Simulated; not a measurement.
**The (211) face of fcc Sr (16-atom slab): surface electronic structure**

Wanted: the bands by layer, the work function or ionisation potential, and valence spectra of the (211) face of fcc Sr (16-atom slab).

Method: DFT, PBEsol, plane-wave PAW, default files, scalar-relativistic, in the first sound run; inputs show where later runs differ.

This is a report of a sequence of runs, with most program output left out.

## Step 1: The starting structure

The structure is cubic, space group Fm-3m (No. 225). Conventional cell: a = 6.085 Å, b = 6.085 Å, c = 6.085 Å, α = 90.00°, β = 90.00°, γ = 90.00°. Sr has 12 Sr at 4.30 Å nearest.

## Step 2: The crystal that the slab is cut from

The crystal itself, as given and without relaxation, is the reference for what the surface changes.

input.yaml

```yaml
crystal:
  lattice:
    - [0.0, 3.04235, 3.04235]
    - [3.04235, 0.0, 3.04235]
    - [3.04235, 3.04235, 0.0]
  atoms:
    - { symbol: Sr, position: [0.0, 0.0, 0.0] }
kpoints:
  mp_grid: { grid: [12, 12, 12] }
scf:
  occupations: { method: fermi_dirac, width: 0.05 }
  n_extra_bands: 12
hamiltonian:
  xc: pbesol
  pseudopotentials: { kind: paw }
output:
  forces: true
  stress: true
  dos:
    projected: true
    de: 0.05
    e_range: [-30, 12]
    nscf_kmesh: { grid: [16, 16, 16] }
```

Command:

```console
> dft run input.yaml --threads 4 --pin off --max-ram 14336MiB --backend cpu --events-out ev --progress --plain --runs-dir out
```

The job ended after 1.7 s (4 threads of Arm Neoverse V2, shared host; peak memory 0.33 GiB).

Numbers from this step:

| Quantity | Value |
| --- | --- |
| free energy | -3492.2054 eV |
| energy at zero smearing | -3492.1993 eV |
| smearing term TS | 0.01223 eV |
| Fermi energy | 4.817 eV |
| symmetry operations | 48 |
| pressure | -0.8749 GPa |
| zero of energy | Fermi level |
| share of occupied states in no projected shell | 0.0524 of the occupied states in the window |
| DOS at the Fermi level | 0.9976 states/eV/cell |

Maxima picked by a test of local sharpness, so broad peaks and shoulders can be missing; peaks within 0.45 eV of a curve's cut are left out. Valence peaks, by row:

```
photon energy (eV)  binding energy (eV)  height (% of the maximum within 13 eV)  main shell  its share (%)
              21.2                 0.25                                     100      Sr 4d*          98.65
               100                18.55                                   941.7       Sr 4p          99.94
               100                 0.45                                     100      Sr 4d*          52.99
               250                18.55                                   903.2       Sr 4p          99.97
               250                  0.3                                     100      Sr 4d*          79.86
              1487                18.55                                    2329       Sr 4p          99.98
              1487                  0.5                                     100       Sr 5s          52.68
              5415                18.55                                    1807       Sr 4p          99.95
              5415                 0.85                                     100       Sr 5s          90.39
```

The spectra weight each projected shell by its atomic cross section (Dirac–Hartree–Slater) and angular factor, for unpolarised light with the analyser at 54.7° from the beam. Broadening, on top of any smearing of the DOS itself: a Gaussian of 0.35 eV and a Lorentzian of 0.2 eV plus 0.08 times the binding energy (full widths), Fermi edge at 300 K. Curves are cut 10 eV under the photon energy, above any shell that the free atom's threshold puts out of reach, or at the lower edge of the window: 11.2 eV at 21.2 eV, 20.1 eV at 100 eV, 20.1 eV at 250 eV, 20.1 eV at 1486.7 eV and 20.1 eV at 5414.7 eV. Dipole terms alone, which is rough above 3 keV; no background, satellites or final-state effects.

How the area divides among the shells (%):

```
 shell  21.2 eV  100 eV  250 eV  1486.7 eV  5414.7 eV
 Sr 5s      4.3     5.0     2.6        2.3        4.4
 Sr 4p      0.0    92.4    93.6       96.7       95.4
Sr 4d*     95.6     2.7     3.8        0.9        0.2
```

Cross sections used, in Mb an electron:

```
 shell  21.2 eV  100 eV  250 eV  1486.7 eV  5414.7 eV
 Sr 5s    0.031   0.011  0.0031     1.6e-4     1.2e-5
 Sr 4p        -   0.056   0.030     0.0018     7.3e-5
Sr 4d*      2.5   0.023   0.017     2.4e-4     2.6e-6
```

At the Fermi level the DOS is 1.00 states/eV a cell.

## Step 3: Relaxation

System of this step: Sr. The cell holds 16 atoms: 16 Sr. Its edges and angles: a = 4.303 Å, b = 13.606 Å, c = 31.631 Å, α = 90.0°, β = 90.0°, γ = 129.2°. It derives from Sr. How the cell was made: stoichiometric; both faces alike. Regions: L1, 1 atom (1 Sr); L2, 1 atom (1 Sr); L3, 1 atom (1 Sr); mid, 2 atoms (2 Sr); rest, 11 atoms (11 Sr). Vacuum lies along c.

The cut or typed positions aren't at rest, and spectra shift with geometry, so the relaxation comes first. 6 atoms are held to stand for the bulk.

input.yaml

```yaml
crystal:
  lattice:
    - [4.3025326315, 0.0, 0.0]
    - [-8.605065263, 10.5390095488, 0.0]
    - [0.0, 0.0, 31.6305127974]
  atoms:
    - { symbol: Sr, position: [0.041666667, 0.020833333, 0.794502225] }
    - { symbol: Sr, position: [0.875, 0.6875, 0.755235262] }
    - { symbol: Sr, position: [0.708333333, 0.354166667, 0.715968298] }
    - { symbol: Sr, position: [0.541666667, 0.020833333, 0.676701335] }
    - { symbol: Sr, position: [0.375, 0.6875, 0.637434372] }
    - { symbol: Sr, position: [0.208333333, 0.354166667, 0.598167408] }
    - { symbol: Sr, position: [0.041666667, 0.020833333, 0.558900445] }
    - { symbol: Sr, position: [0.875, 0.6875, 0.519633482] }
    - { symbol: Sr, position: [0.708333333, 0.354166667, 0.480366518] }
    - { symbol: Sr, position: [0.541666667, 0.020833333, 0.441099555] }
    - { symbol: Sr, position: [0.375, 0.6875, 0.401832592] }
    - { symbol: Sr, position: [0.208333333, 0.354166667, 0.362565628] }
    - { symbol: Sr, position: [0.041666667, 0.020833333, 0.323298665] }
    - { symbol: Sr, position: [0.875, 0.6875, 0.284031702] }
    - { symbol: Sr, position: [0.708333333, 0.354166667, 0.244764738] }
    - { symbol: Sr, position: [0.541666667, 0.020833333, 0.205497775] }
kpoints:
  mp_grid: { grid: [10, 10, 1] }
scf:
  occupations: { method: fermi_dirac, width: 0.05 }
  n_extra_bands: 13
hamiltonian:
  xc: pbesol
  pseudopotentials: { kind: paw }
output:
  forces: true
  write_potential: true
  volumetric_format: []
relax:
  f_tol: 0.03
  max_steps: 45
  constraints: [{ sites: [5, 6, 7, 8, 9, 10] }]
```

Run time: 4.7 min. Hardware: 4 threads; peak memory 4.8 GiB.

The steps of the relaxation:

```
step  energy less that of the first step (eV)  largest force component (eV/Å)
   1                                   0.0000                          0.2143
   2                                  -0.0728                          0.1517
   3                                  -0.1210                          0.0527
   4                                  -0.1273                          0.0216
```

The run keeps the 4 symmetry operations that it works with, so distortions that break them were not tested.

The atoms that moved most (Å):

```
atom     dx      dy      dz  length
Sr16  0.000   0.032   0.435   0.436
 Sr1  0.000  -0.032  -0.435   0.436
Sr15  0.000  -0.019   0.314   0.314
 Sr2  0.000   0.019  -0.314   0.314
 Sr3  0.000  -0.037  -0.199   0.203
Sr14  0.000   0.037   0.199   0.203
Sr13  0.000   0.024   0.178   0.180
 Sr4  0.000  -0.024  -0.178   0.180
```

Numbers from this step:

| Property | Result |
| --- | --- |
| free energy | -55872.9739 eV |
| energy at zero smearing | -55872.8874 eV |
| smearing term TS | 0.1731 eV |
| Fermi energy | 2.169 eV |
| symmetry operations | 4 |
| work function, upper face | 2.521 eV |
| work function, lower face | 2.521 eV |

The relaxation ends 8.0 meV an atom lower, with a largest force component of 0.022 eV/Å on the free atoms.

(Continued in part 2 of 3.)

[Logs are printed without paths, hosts, clocks, repeated set-up lines and the standing remarks that a program may print on its own settings, such as how far it seeks lower states.]

[Hosts, paths, dates, database ids (printed as entryN), source tags and the programs' standing remarks are cut or masked in the printed files.]

[Maps of the electrostatic potential energy from the program leave out the sawtooth potential of an applied field or a dipole correction, so their vacuum need not be flat; work functions include it.]
